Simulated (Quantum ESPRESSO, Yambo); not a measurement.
# Excitons of MgF2 (Sellaite) on ever denser meshes, part 3 of 4

Aim: the absorption spectrum of MgF2 (Sellaite) with electron-hole interaction, and what each part of the kernel does.

Quantum ESPRESSO 7.5 and Yambo 5.3.0; PBE and many-body steps on it, plane waves. Known limits of the many-body steps: not at the basis limit; coarse k mesh; bindings not settled in the k mesh.

So far. Step 10 (Finite momentum (q 3)): The lowest state lies at 10.168 eV.

### Step 12. Window without empty bands

Level of this step: Bethe-Salpeter equation on PBE with a scissors shift, plane waves, norm-conserving pseudopotentials (Yambo).

Input file bse10.in:

```
optics
bss
bse
em1s
dipoles
rim_cut
RandQpts= 1000000
RandGvec= 1 RL
Chimod= "HARTREE"
BSKmod= "SEX"
BSEmod= "resonant"
BSSmod= "d"
BSENGexx= 30 Ry
BSENGBlk= 6 Ry
% BSEQptR
 1 | 1 |
%
% BSEBands
 23 | 24 |
%
% BEnRange
 0 | 14 | eV
%
% BDmRange
 0.1 | 0.1 | eV
%
BEnSteps= 141
% BLongDir
 1 | 0 | 0 |
%
% BndsRnXs
 1 | 68 |
%
NGsBlkXs= 6 Ry
% LongDrXs
 1 | 1 | 1 |
%
% KfnQP_E
 3.964 | 1.0 | 1.0 |
%
WRbsWF
```

Started as:

```sh
> OMP_NUM_THREADS=1 mpirun -n 4 yambo -F bse10.in -J bse10,bse3_W -C bse10 > bse10.log
```

Output:

```text
 Yambo, version 5.3.0

 [02] CORE Variables Setup
 =========================

  [... cell, symmetries and grids as in the set-up ...]

  [02.05] Energies & Occupations
  ==============================

  [X] === General ===
  [X] Electronic Temperature                        :  0.000000  0.000000 [eV K]
  [X] Bosonic    Temperature                        :  0.000000  0.000000 [eV K]
  [X] Finite Temperature mode                       : no
  [X] El. density                                   :  0.73525E+24 [cm-3]
  [X] Fermi Level                                   :  2.412668 [eV]

  [X] === Gaps and Widths ===
  [X] Conduction Band Min                           :  7.151464 [eV]
  [X] Valence Band Max                              :  0.000000 [eV]
  [X] Filled Bands                                  :  24
  [X] Empty Bands                                   :   25  120
  [X] Direct Gap                                    :  7.151464 [eV]
  [X] Direct Gap localized at k                     :  1
  [X] Indirect Gap                                  :  7.151464 [eV]
  [X] Indirect Gap between kpts                     :  1  1
  [X] Last valence band width                       :  0.845481 [eV]
  [X] 1st conduction band width                     :  6.210616 [eV]

 [03] Transferred momenta grid and indexing
 ==========================================

 IBZ Q-points                                      :  21
 BZ  Q-points                                      :   64

 K/Q-points units:
 rlu = crystal or reduced units; cc = cartesian coordinates; iku = interal k-units

 Q [ 1]         [rlu]:  0.000000  0.000000  0.000000
 Q [ 2]         [rlu]:  0.000000  0.000000  0.250000
 Q [ 3]         [rlu]:  0.000000  0.000000 -0.500000
[...]
[K+QP] Valence Band Max                           :  0.000000 [eV]
  [K+QP] Filled Bands                               :  24
  [K+QP] Empty Bands                                :   25  120
  [K+QP] Direct Gap                                 :  7.151464 [eV]
  [K+QP] Direct Gap localized at k                  :  1
  [K+QP] Indirect Gap                               :  7.151464 [eV]
  [K+QP] Indirect Gap between kpts                  :  1  1
  [K+QP] Last valence band width                    :  0.845481 [eV]
  [K+QP] 1st conduction band width                  :  6.210616 [eV]

  [coarse-grid] Minimum Bare Gap        [ev]:  7.151464
  [coarse-grid] Minimum Gap Correction  [ev]:  0.000000

  Eqp @ K [ 1]
  -70.89477 -70.89383 -37.69037 -37.69036 -37.66130 -37.66130 -37.65808 -37.65499
  -20.66337 -19.83669 -19.83669 -19.77196  -4.05874  -2.47654  -2.08227  -2.08227
  -1.897937 -1.868752 -1.224833 -1.224832 -0.737482 -0.327528 -0.327528  0.000000
[...]
Eqp @ K [ 2]
[...]
Eqp @ K [ 3]
[...]
Eqp @ K [ 8]
[...]
Eqp @ K [ 9]
[...]
[... 54 further rows ...]
   16.87468  17.51969  18.40069  19.57250  20.47675  23.16513  24.02170  24.68563
   26.26085  26.72890  27.20706  27.35212  28.49191  30.16480  30.60940  31.55386

 [06] Dipoles
 ============

  [06.01] Setup: observables and procedures
  =========================================

  [RD./bse3_W//ndb.dipoles]-------------------------------------------------------
   Brillouin Zone Q/K grids (IBZ/BZ)                :   21   64   21   64
   RL vectors                                       :   6217 [WF]
   Electronic Temperature                           :  0.000000 [K]
   Bosonic    Temperature                           :  0.000000 [K]
   DIP band range                                   :    1   68
   DIP band range limits                            :  24  25
   DIP e/h energy range                             : -1.000000 -1.000000 [eV]

[ERROR] STOP signal received while in[08.01.01] Transition pre-analysis @q1
[ERROR] The whole BSE has zero dimension !
```

The job ended (4 MPI ranks of Arm Neoverse V1, shared host).

The run stopped with an error.

The program's words: [ERROR] STOP signal received while in[08.01.01] Transition pre-analysis @q1 [ERROR] The whole BSE has zero dimension !

The fault put into this input: window without empty bands.

### Step 13. Empty states on the mesh, 4×4×6 mesh, 48 bands

This step: Quantum ESPRESSO 7.5; DFT, PBE, plane waves, norm-conserving pseudopotentials.

Input file pw.in:

```
&control
  calculation = 'nscf'
  prefix = 'x'
  outdir = 'o'
  pseudo_dir = 'pseudo'
/
&system
  ibrav = 0
  nat = 6
  ntyp = 2
  ecutwfc = 76.0
  nbnd = 48
  force_symmorphic = .true.
/
&electrons
  conv_thr = 1e-9
  electron_maxstep = 80
  diago_full_acc = .true.
  diago_thr_init = 5e-6
/
ATOMIC_SPECIES
  Mg 24.305 Mg.upf
  F 18.998 F.upf
CELL_PARAMETERS angstrom
  4.6250000000 0.0000000000 0.0000000000
  0.0000000000 4.6250000000 0.0000000000
  0.0000000000 0.0000000000 3.0520000000
ATOMIC_POSITIONS crystal
  Mg 0.0000000000 0.0000000000 0.0000000000
  Mg 0.5000000000 0.5000000000 0.5000000000
  F 0.3030000000 0.3030000000 0.0000000000
  F 0.1970000000 0.8030000000 0.5000000000
  F 0.6970000000 0.6970000000 0.0000000000
  F 0.8030000000 0.1970000000 0.5000000000
K_POINTS automatic
  4 4 6 0 0 0
```

Started as:

```sh
> OMP_NUM_THREADS=1 mpirun -n 4 pw.x -nk 4 -in pw.in > pw.out
```

Output:

```text
[banner, memory and clock lines left out]
Program PWSCF v.7.5 starts

     Atomic positions and unit cell read from directory:
     o/x.save/

     Message from routine setup:
     using ibrav=0 with symmetry is DISCOURAGED, use correct ibrav instead

     G-vector sticks info

     bravais-lattice index     =            0
     lattice parameter (alat)  =       8.7400  a.u.
     unit-cell volume          =     440.5595 (a.u.)^3
     number of atoms/cell      =            6
     number of atomic types    =            2
     number of electrons       =        48.00
[...]
0.5147   0.5439   1.1878   1.1878   1.6752   2.0851   2.0851   2.4127
[...]
k = 0.0000 0.0000 0.2526 (  4928 PWs)   bands (ev):

[...]
k = 0.0000 0.0000 0.5051 (  4920 PWs)   bands (ev):

[...]
20.1306  20.7243  20.7243  22.5242  22.5242  23.6915  25.9251  27.4099
    27.4099  28.1903  28.5646  31.7090  32.4711  32.7737  32.7737  34.6390

          k = 0.0000 0.0000-0.7577 (  4944 PWs)   bands (ev):

     [... further k-points ...]

     highest occupied, lowest unoccupied level (ev):     2.4127    9.5641

     XML data file, pseudopotentials, collected wavefunctions
```

Run time: 8.9 s. Hardware: 4 MPI ranks; peak memory 0.34 GiB.

This step gave:

```yaml
gap: 7.151 eV
k_of_the_valence_top: 0, 0, 0
k_of_the_conduction_bottom: 0, 0, 0
least_direct_gap: 7.151 eV
k_points_computed: 28
lowest_point_of_the_top_converged_band_above_the_valence_top: 29.05 eV
```

On this mesh the gap is 7.151 eV.

### Step 14. Conversion and set-up

This step: Yambo 5.3.0; conversion and set-up on PBE, plane waves, norm-conserving pseudopotentials.

Started as:

```sh
> (cd o/x.save; p2y > p2y.log; mv SAVE ../..); yambo > setup.log
```

Output:

```text
 Yambo, version 5.3.0

 [02] CORE Variables Setup
 =========================

  [02.01] Unit cells
  ==================

  Cell kind             :  Unknown
  Atoms in the cell     :  Mg  F
  number of Mg atoms    :  2
  number of F  atoms    :   4

  List of atomic masses
  Mass of Mg    :  24.30500
  Mass of F     :  18.99800

  List of atomic coordinates    : [cc]
  Mg1       :  0.000000  0.000000  0.000000  order 1
  Mg2       :  4.369992  4.369992  2.883722  order 2
  F1       :  2.648215  2.648215  0.000000  order 3
  F2       :  1.721777  7.018207  2.883722  order 4
[...]
K/Q-points units:
 rlu = crystal or reduced units; cc = cartesian coordinates; iku = interal k-units

 Q [ 1]         [rlu]:  0.000000  0.000000  0.000000
 Q [ 2]         [rlu]:  0.000000  0.000000  0.166667
 Q [ 3]         [rlu]:  0.000000  0.000000  0.333333
[...]
Q [ 8]         [rlu]:  0.000000  0.250000 -0.500000
 Q [ 9]         [rlu]:  0.000000 -0.500000  0.000000
 Q [10]         [rlu]:  0.000000 -0.500000  0.166667
     [... 16 further rows ...]
 Q [27]         [rlu]: -0.250000  0.250000 -0.333333
 Q [28]         [rlu]: -0.250000  0.250000  0.500000

  [03.01] X indexes
  =================

   [03.01.01] Sigma indexes
   ========================

 [06] Game Over & Game summary
```

### Step 15. k mesh (4×4×6)

This step: Bethe-Salpeter equation on PBE with a scissors shift, plane waves, norm-conserving pseudopotentials.

Input file bse12.in:

```
optics
bss
bse
em1s
dipoles
rim_cut
RandQpts= 1000000
RandGvec= 1 RL
Chimod= "HARTREE"
BSKmod= "SEX"
BSEmod= "resonant"
BSSmod= "d"
BSENGexx= 30 Ry
BSENGBlk= 4 Ry
% BSEQptR
 1 | 1 |
%
% BSEBands
 13 | 28 |
%
% BEnRange
 0 | 15 | eV
%
% BDmRange
 0.1 | 0.1 | eV
%
BEnSteps= 151
% BLongDir
 1 | 0 | 0 |
%
% BndsRnXs
 1 | 48 |
%
NGsBlkXs= 4 Ry
% LongDrXs
 1 | 1 | 1 |
%
% KfnQP_E
 3.964 | 1.0 | 1.0 |
%
WRbsWF
```

Started as:

```sh
> OMP_NUM_THREADS=1 mpirun -n 4 yambo -F bse12.in -J bse12 -C bse12 > bse12.log
```

Output:

```text
 Yambo, version 5.3.0

 [02] CORE Variables Setup
 =========================

  [... cell, symmetries and grids as in the set-up ...]

  [02.05] Energies & Occupations
  ==============================

  [X] === General ===
  [X] Electronic Temperature                        :  0.000000  0.000000 [eV K]
  [X] Bosonic    Temperature                        :  0.000000  0.000000 [eV K]
  [X] Finite Temperature mode                       : no
  [X] El. density                                   :  0.73525E+24 [cm-3]
[...]
[08.01.04] Independent Particles properties @q1
   ===============================================

   ==========================================================

   [BSE] Exchange components :  1219
   [BSE] Correlation components :   67  291

    [08.01.05.01] Screened interaction header I/O
    =============================================

    [08.01.05.02] Main kernel loop
    ==============================

    [08.01.05.03] Wave-Function Phases
    ==================================

    [BSE] WF phases found       :  71.42857 [o/o]

   [08.01.06] BSE solver(s) @q1
   ============================

   [08.01.07] Diago Solver @q1
   ===========================

 [11] Game Over & Game summary
```

Numbers from this step:

- transitions in the window: 4608
- direct gap of the transition levels: 11.12 eV
- lowest state: 9.490 eV
- first strong exciton (over a fiftieth of the strongest listed): 9.854 eV
- binding of the lowest state below the direct gap: 1.626 eV
- Coulomb term of one mesh cell: 1.187 eV

The binding is 1.4 times the screened Coulomb term of one mesh cell (1.19 eV), so it is not shown settled.

The lowest state lies at 9.490 eV, 1.626 eV under the direct gap.

### Step 16. Empty states on the mesh, 6×6×8 mesh, 48 bands

This step: Quantum ESPRESSO 7.5; DFT, PBE, plane waves, norm-conserving pseudopotentials.

Changes to pw.in since step 13:

```diff
@@ -35,2 +35,2 @@
 K_POINTS automatic
-  4 4 6 0 0 0
+  6 6 8 0 0 0
```

Started as:

```sh
> OMP_NUM_THREADS=1 mpirun -n 4 pw.x -nk 4 -in pw.in > pw.out
```

Output:

```text
[banner, memory and clock lines left out]
Program PWSCF v.7.5 starts

     Atomic positions and unit cell read from directory:
     o/x.save/

     Message from routine setup:
     using ibrav=0 with symmetry is DISCOURAGED, use correct ibrav instead

     G-vector sticks info

     bravais-lattice index     =            0
     lattice parameter (alat)  =       8.7400  a.u.
     unit-cell volume          =     440.5595 (a.u.)^3
     number of atoms/cell      =            6
     number of atomic types    =            2
     number of electrons       =        48.00
[...]
0.5147   0.5439   1.1878   1.1878   1.6752   2.0851   2.0851   2.4127
[...]
k = 0.0000 0.0000 0.1894 (  4908 PWs)   bands (ev):

[...]
k = 0.0000 0.0000 0.3788 (  4904 PWs)   bands (ev):

[...]
20.4654  20.9278  20.9278  23.0207  23.0207  23.9159  26.2492  27.5006
    27.7857  28.2279  28.2279  30.6725  32.0382  32.0382  33.3944  33.8503

          k = 0.0000 0.0000 0.5683 (  4936 PWs)   bands (ev):

     [... further k-points ...]

     highest occupied, lowest unoccupied level (ev):     2.4127    9.5641

     XML data file, pseudopotentials, collected wavefunctions
```

Wall time 21 s (4 MPI ranks); peak memory 0.34 GiB.

This step gave:

```
gap                                                           : 7.151 eV
k of the valence top                                          : 0, 0, 0
k of the conduction bottom                                    : 0, 0, 0
least direct gap                                              : 7.151 eV
k points computed                                             : 65
lowest point of the top converged band, above the valence top : 29.05 eV
```

On this mesh the gap is 7.151 eV.

### Step 17. Conversion and set-up

This step: Yambo 5.3.0; conversion and set-up on PBE, plane waves, norm-conserving pseudopotentials.

Started as:

```sh
> (cd o/x.save; p2y > p2y.log; mv SAVE ../..); yambo > setup.log
```

Output:

```text
 Yambo, version 5.3.0

 [02] CORE Variables Setup
 =========================

  [02.01] Unit cells
  ==================

  Cell kind             :  Unknown
  Atoms in the cell     :  Mg  F
  number of Mg atoms    :  2
  number of F  atoms    :   4

  List of atomic masses
  Mass of Mg    :  24.30500
  Mass of F     :  18.99800

  List of atomic coordinates    : [cc]
  Mg1       :  0.000000  0.000000  0.000000  order 1
  Mg2       :  4.369992  4.369992  2.883722  order 2
  F1       :  2.648215  2.648215  0.000000  order 3
  F2       :  1.721777  7.018207  2.883722  order 4
[...]
Q [ 1]         [rlu]:  0.000000  0.000000  0.000000
 Q [ 2]         [rlu]:  0.000000  0.000000  0.125000
 Q [ 3]         [rlu]:  0.000000  0.000000  0.250000
[...]
Q [ 8]         [rlu]:  0.000000  0.166667  0.250000
 Q [ 9]         [rlu]:  0.000000  0.166667  0.375000
 Q [10]         [rlu]:  0.000000  0.166667 -0.500000
     [... 38 further rows ...]
 Q [49]         [rlu]: -0.500000 -0.500000  0.375000
 Q [50]         [rlu]: -0.500000 -0.500000 -0.500000

 Remaining 15 points informations can be written running with -fatlog

  [03.01] X indexes
  =================

   [03.01.01] Sigma indexes
   ========================

 [06] Game Over & Game summary
```

(Part 3 of 4 ends here.)

[Paths, hosts, dates, memory and timing lines, banners, echoed tables and standing remarks are left out of the program output.]

[Logs are printed without paths, hosts, clocks, repeated set-up lines and the standing remarks that a program may print on its own settings, such as how far it seeks lower states.]

[Runs of the session that timed out or met a known fault of the program may be left out.]

[Hosts, paths, dates, database ids (printed as entryN), source tags and the programs' standing remarks are cut or masked in the printed files.]
